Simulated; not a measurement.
**Formation energy and levels of the vacancy V_O in SnO2 (P4_2/mnm)**

Charge states of V_O in SnO2 (P4_2/mnm), set against the band edges. Model: a cell of 216 host atoms with 1 O taken out.

Main program and level: unnamed code; place-levels on PBEsol runs: charge-transition levels and formation energies with image-charge correction and potential alignment at the atomic sites; PAW set soft_1.

Experimental background.

“Study on the Photocatalytic Properties of Flower-Shaped SnO2” (2022, pmc:9565917) quotes from earlier work for SnO2, rutile (bulk crystal): band gap (experimental gap quoted from earlier work) 3.6 eV [literature value quoted in passing in the paper's theory part; sample, method and …].

### 1. Set-up

The cell holds 215 atoms: 72 Sn and 143 O. Cell: a = 17.246 Å, b = 17.246 Å, c = 13.485 Å, α = 54.1°, β = 54.1°, γ = 71.8°. It derives from SnO2 (space group P4_2/mnm). Nearest the centre at fractional (0.500, 0.500, 0.597): Sn112 at 2.07 Å, Sn98 at 2.07 Å, Sn109 at 2.07 Å, O106 at 2.61 Å, O115 at 2.92 Å, O113 at 2.92 Å, O116 at 2.92 Å, O114 at 2.92 Å.

Screening for the image-charge correction: ε∞ = (4.60, 4.60, 4.91), ε0 = (13.48, 13.48, 10.42), computed on the host (DFPT, PBEsol).

The cell's shortest repeat is 13.5 Å.

### 2. Charge states

Levels follow from differences of total energies between charge states, each relaxed by itself.

Random displacements of about 0.04 Å break the site symmetry at the start, so that the relaxation can reach a distorted minimum if there is one. Forces are taken at the zone centre alone. The cell holds 1 electron fewer than the neutral one, with a uniform background that keeps it neutral on the whole. The electron count is odd, so at least one spin is unpaired; this run locks the moment at 1 μB.

One state's input; the others differ in charge, spin, start and seed, and in occupations where the table says so.

Contents of qp1_M1.relax/input.yaml:

```yaml
crystal:
  lattice:
    - [0.0, 4.76781182, 3.21190266]
    - [4.76781182, 0.0, 3.21190266]
    - [4.76781182, 4.76781182, 0.0]
  atoms:
    - { symbol: Sn, position: [0.25, 0.25, 0.25] }
    - { symbol: Sn, position: [0.75, 0.75, 0.75] }
    - { symbol: Sn, position: [0.0, 0.0, 0.0] }
    - { symbol: Sn, position: [0.5, 0.5, 0.5] }
    - { symbol: O, position: [0.056272, 0.443728, 0.75] }
    - { symbol: O, position: [0.556272, 0.943728, 0.25] }
    - { symbol: O, position: [0.443728, 0.056272, 0.75] }
    - { symbol: O, position: [0.943728, 0.556272, 0.25] }
    - { symbol: O, position: [0.0, 0.0, 0.306272] }
    - { symbol: O, position: [0.5, 0.5, 0.806272] }
    - { symbol: O, position: [0.0, 0.0, 0.693728] }
    - { symbol: O, position: [0.5, 0.5, 0.193728] }
  supercell: [3, 3, 2]
  defects: [{ vacancy: 119 }]
total_charge: 1
basis:
  ecutwfc: 420
  xc_grid: 2
hamiltonian:
  xc: pbesol
  pseudopotentials: { kind: paw, paw: { folder: soft_1 }, xc_functional: pbe }
kpoints:
  mp_grid: { grid: [1, 1, 1] }
magnetization:
  spin_polarized: true
  initial_magnetization: 1
  spin_locking: { lock_magnetization: hard }
scf:
  occupations: { method: fixed }
  max_iter: 60
output:
  forces: true
  charged_corrections:
    epsilon: [4.6, 4.6, 4.91]
    static_epsilon: [13.48, 13.48, 10.42]
    defect_position: [0.5, 0.5, 0.596864]
relax:
  f_tol: 0.02
  max_steps: 60
  random_displacement: { amplitude: 0.04, seed: 6177 }
checkpoint:
  write: "../qp1_M1.relax.run"
  compress: false
  write_wavefunctions: true
  write_every: 100000
```

The run is started by

```
$ dft run input.yaml --threads 32 --pin off --max-ram 84787MiB --backend cuda --events-out ev --progress --plain --runs-dir out --max-vram 78GiB
```

The energy is taken again at one point at (¼, ¼, ¼), on the same structure.

The run of this state that the levels use, under PBEsol:

Contents of qp1_M1.quarter/input.yaml:

```yaml
crystal:
  checkpoint: "../qp1_M1.relax.run"
  host: checkpoint
total_charge: 1
basis:
  ecutwfc: 420
  xc_grid: 2
hamiltonian:
  xc: pbesol
  pseudopotentials: { kind: paw, paw: { folder: soft_1 }, xc_functional: pbe }
kpoints:
  mp_grid: { grid: [1, 1, 1], shift: [0.25, 0.25, 0.25] }
magnetization:
  spin_polarized: true
  initial_magnetization: 1
  spin_locking: { lock_magnetization: hard }
scf:
  occupations: { method: fixed }
  max_iter: 60
output:
  forces: true
  charged_corrections:
    epsilon: [4.6, 4.6, 4.91]
    static_epsilon: [13.48, 13.48, 10.42]
    defect_position: [0.5, 0.5, 0.596864]
  eigenvalues: true
  eigenstates: { localisation: true }
  efg: {}
checkpoint:
  read: "../qp1_M1.relax.run"
  write: "../qp1_M1.quarter.run"
  compress: false
  write_wavefunctions: false
  write_every: 100000
```

Relaxations under PBEsol at the zone centre alone; times on 1 × NVIDIA GB200 with 32 threads of Arm Neoverse V2, shared host:

```
charge  moment (μB)  occupations    outcome  steps  largest displacement against the far atoms (Å)  time
     0            0        fixed  converged      5                                            0.19  12 s
    +1            1        fixed  converged      5                                            0.21  16 s
```

Single points under PBEsol at one point at (¼, ¼, ¼); times on 1 × NVIDIA GB200 with 32 threads of Arm Neoverse V2, shared host:

| charge | moment (μB) | occupations | outcome | time |
| --- | --- | --- | --- | --- |
| 0 | 0 | fixed | converged | 7.9 s |
| +1 | 1 | fixed | converged | 18 s |

Distances (Å) from the ideal centre to the nearest atoms after relaxation with PBEsol:

```
charge  moment (μB)       1.       2.       3.      4.      5.      6.
     0            0  Sn 2.25  Sn 2.26  Sn 2.26  O 2.50  O 2.81  O 2.81
    +1            1  Sn 2.27  Sn 2.29  Sn 2.29  O 2.48  O 2.81  O 2.81
```

### 3. Placing the levels, PBEsol, the zone centre alone

qp1_M1.gamma/input.yaml, as its differences from qp1_M1.quarter/input.yaml of step 2:

```diff
@@ -11,3 +11,3 @@
 kpoints:
-  mp_grid: { grid: [1, 1, 1], shift: [0.25, 0.25, 0.25] }
+  mp_grid: { grid: [1, 1, 1] }
 magnetization:
@@ -26,7 +26,5 @@
   eigenvalues: true
-  eigenstates: { localisation: true }
-  efg: {}
 checkpoint:
   read: "../qp1_M1.relax.run"
-  write: "../qp1_M1.quarter.run"
+  write: "../qp1_M1.gamma.run"
   compress: false
```

It took 4 s on 1 × NVIDIA GB200 with 32 threads of Arm Neoverse V2, shared host; peak memory 2.8 GiB.

Contents of levels.gamma.yaml:

```yaml
host:
  run: host.gamma.run
states: [q0.gamma.run, qp1_M1.gamma.run]
geometry_from:
  q0.gamma.run: q0.relax.run
  qp1_M1.gamma.run: qp1_M1.relax.run
  host.gamma.run: host.relax.run
chemical_potentials:
  O:
    energy: -558.291301
    dataset: <sha256 of the dataset>
```

The run is started by

```
$ dft place-levels levels.gamma.yaml -- --threads 32 --pin off --max-ram 84787MiB --backend cuda --max-vram 78GiB
```

Numbers of over 12 decimals in the logs are rounded to 6 here.

The program printed:

```text
(+1/0) 0.641 eV above the valence edge, 0.280 eV under the conduction edge
formation energy of charge +1: +2.233 eV with the Fermi level at the valence edge
formation energy of charge 0: +2.873 eV with the Fermi level at the valence edge
  edges by pbesol, gap 0.921 eV; the host is sampled to repeats of 13.49 Å
[... the lines on each state left out ...]
```

It took 0.38 s on 32 threads.

Under PBEsol the gap is 0.92 eV, (+1/0) 0.64 eV.

### 4. Placing the levels, PBEsol, one point at (¼, ¼, ¼)

A charged cell interacts with its images and the background, and its potential has another zero than the host's. place-levels removes the first by a point-charge model, screened by the static dielectric constant since the ions have relaxed around the charge, and the second by comparing potentials at atoms far from the defect.

The host is a run of the defect-free crystal in the same cutoffs, grids and k-points, so that basis and sampling errors cancel in part in the differences. The host is run in a cell of 12 atoms on a matching mesh. Its band edges are searched through the zone by a band path, so the gap is smaller than, or equal to, that on the mesh. Chemical potentials are energies per atom of O (O2 molecule), run with the same functional and cutoff.

Contents of levels.quarter.yaml:

```yaml
host:
  run: host.quarter.run
states: [q0.quarter.run, qp1_M1.quarter.run]
geometry_from:
  q0.quarter.run: q0.relax.run
  qp1_M1.quarter.run: qp1_M1.relax.run
  host.quarter.run: host.relax.run
chemical_potentials:
  O:
    energy: -558.291301
    dataset: <sha256 of the dataset>
```

The run is started by

```
$ dft place-levels levels.quarter.yaml -- --threads 32 --pin off --max-ram 84787MiB --backend cuda --max-vram 78GiB
```

The program printed:

```text
(+1/0) 0.906 eV above the valence edge, 0.017 eV under the conduction edge
formation energy of charge +1: +2.474 eV with the Fermi level at the valence edge
formation energy of charge 0: +3.380 eV with the Fermi level at the valence edge
  edges by pbesol, gap 0.923 eV; the host is sampled to repeats of 14.37 Å
  the defect's cells are sampled to repeats of 14.37 Å, like sampling
  charge +1: -508604.7501 eV with its correction of +0.101 eV, at epsilon [13.48, 13.48, 10.42], aligned at sites: -0.0187 eV, mean over 123 atomic sites at or beyond 6.74 Å from the defect at [0.5000, 0.5000, 0.5969], with -0.009753 for the charge's moments [...]
  charge 0: +0.000 eV for its dipole among its images, +0.000 omitted
  of states[1] (qp1_M1.quarter.run): how wide its charge is, is not read beside other atoms or cores, and a band state would take no correction. [...]
```

Elapsed: 0.3 s, on 32 threads.

Under PBEsol the gap is 0.92 eV, (+1/0) 0.91 eV; the stage before (PBEsol, at other k-points) gave a gap of 0.92 eV and levels within 0.27 eV of these.

Levels between the charges placed, in eV above the valence top:

|  | gap (eV) | (+1/0) |
| --- | --- | --- |
| PBEsol | 0.92 | 0.91 |

Corrections by state:

```
charge  moment (μB)  image terms and alignment (eV)  band filling (eV)                                  ε used  over the lowest of its charge, as the program ranks them, band filling apart (eV)
    +1          1.0                           0.101                  -  principal values (10.42, 13.48, 13.48)                                                                              0.000
     0          0.0                           0.000                  -                                       -                                                                              0.000
```

From the program's caveats on the states, each cut to its opening words:

- charge +1 (1 μB): how wide its charge is, is not read beside other atoms or cores, and a band state would take no correction

Chemical potentials of the elements' reference phases, run alike. Formation energies (elemental references), with the Fermi level at the valence top and at the conduction bottom (gap 0.92 eV):

```
charge  at valence top (eV)  at conduction bottom (eV)  correction included (eV)
    +1                 2.47                       3.40                      0.10
     0                 3.38                       3.38                      0.00
```

```json
{"Fermi level (eV)": "0.00", "lowest formation energy (eV)": "2.47"}
{"Fermi level (eV)": "0.08", "lowest formation energy (eV)": "2.56"}
{"Fermi level (eV)": "0.17", "lowest formation energy (eV)": "2.64"}
{"Fermi level (eV)": "0.25", "lowest formation energy (eV)": "2.73"}
{"Fermi level (eV)": "0.34", "lowest formation energy (eV)": "2.81"}
{"Fermi level (eV)": "0.42", "lowest formation energy (eV)": "2.89"}
{"Fermi level (eV)": "0.50", "lowest formation energy (eV)": "2.98"}
{"Fermi level (eV)": "0.59", "lowest formation energy (eV)": "3.06"}
{"Fermi level (eV)": "0.67", "lowest formation energy (eV)": "3.15"}
{"Fermi level (eV)": "0.76", "lowest formation energy (eV)": "3.23"}
{"Fermi level (eV)": "0.84", "lowest formation energy (eV)": "3.31"}
{"Fermi level (eV)": "0.92", "lowest formation energy (eV)": "3.38"}
```

### 5. Cost and result

Levels between neighbouring charges, in eV above each run's own valence top:

|  | gap (eV) | (+1/0) | GPU time a state at this stage (restarts are quicker than cold starts) |
| --- | --- | --- | --- |
| PBEsol, zone centre alone | 0.92 | 0.64 | 3.3 s |
| PBEsol, (¼, ¼, ¼) | 0.92 | 0.91 | 13 s |

### 6. What came out

| Item | Value |
| --- | --- |
| gap of the host | 0.92 eV (PBEsol) |
| level (plus 1/0) | 0.91 eV above the valence top |
| lowest of the charges placed, just above the valence top (0.02 eV) | +1 |
| lowest of the charges placed, just below the conduction bottom (0.02 eV) | +1 |
| lowest formation energy at mid-gap of the charges run, elemental references | 2.94 eV |

In words: Of the charges placed (0 and +1), +1 is the lowest from 0.02 eV above the valence top to 0.02 eV below the conduction bottom, a gap of 0.92 eV. (+1/0) lies 0.02 eV from a band edge, less than the doubt on such levels. Charges above +1 and below 0 were not placed, so these runs say nothing of levels that involve them. States placed: +1 at 1 μB; 0 at 0 μB. Other spin states or structures, where not listed, weren't placed. Under PBEsol, the change of sampling (the zone centre alone against one point at (¼, ¼, ¼)) moves a level by 0.27 eV, which is the scale of doubt on levels at the coarser sampling. Limits: one k-point off the zone centre stands for the whole zone; PBEsol makes the gap too small and tends to spread out bound carriers; where a gas molecule sets a chemical potential or the host's formation energy, its binding is uncorrected; spin–orbit coupling, which can matter with heavy atoms, is left out; force components of up to 0.10 eV/Å remain in a run at the final settings.

Calculation against experiment:

```
                             quantity  measured           PBEsol
band gap (least gap of the host) (eV)       3.6  0.92 (-2.68 eV)
```

Measured values from pmc:9565917 (2022).

**Verdict.** The band gap is off by -2.68 eV. Local and semilocal functionals usually give gaps below the measured ones. Spin-orbit coupling, left out here, can change the gap with such heavy elements. Zero-point and thermal motion shift the measured gap.

[Logs are printed without paths, hosts, clocks, repeated set-up lines and the standing remarks that a program may print on its own settings, such as how far it seeks lower states.]

[Hosts, paths, dates, database ids (printed as entryN), source tags and the programs' standing remarks are cut or masked in the printed files.]

[Where a table of states has a column of steps, it counts the stored structures, which are thinned; the runs took as many ionic steps or more.]

[A defect's name tells the site on which it was built; relaxed atoms can leave that site.]

[For some hosts the program warned that the k-mesh of the response run may be too coarse for force constants and the static dielectric constant; such warnings are not shown here.]
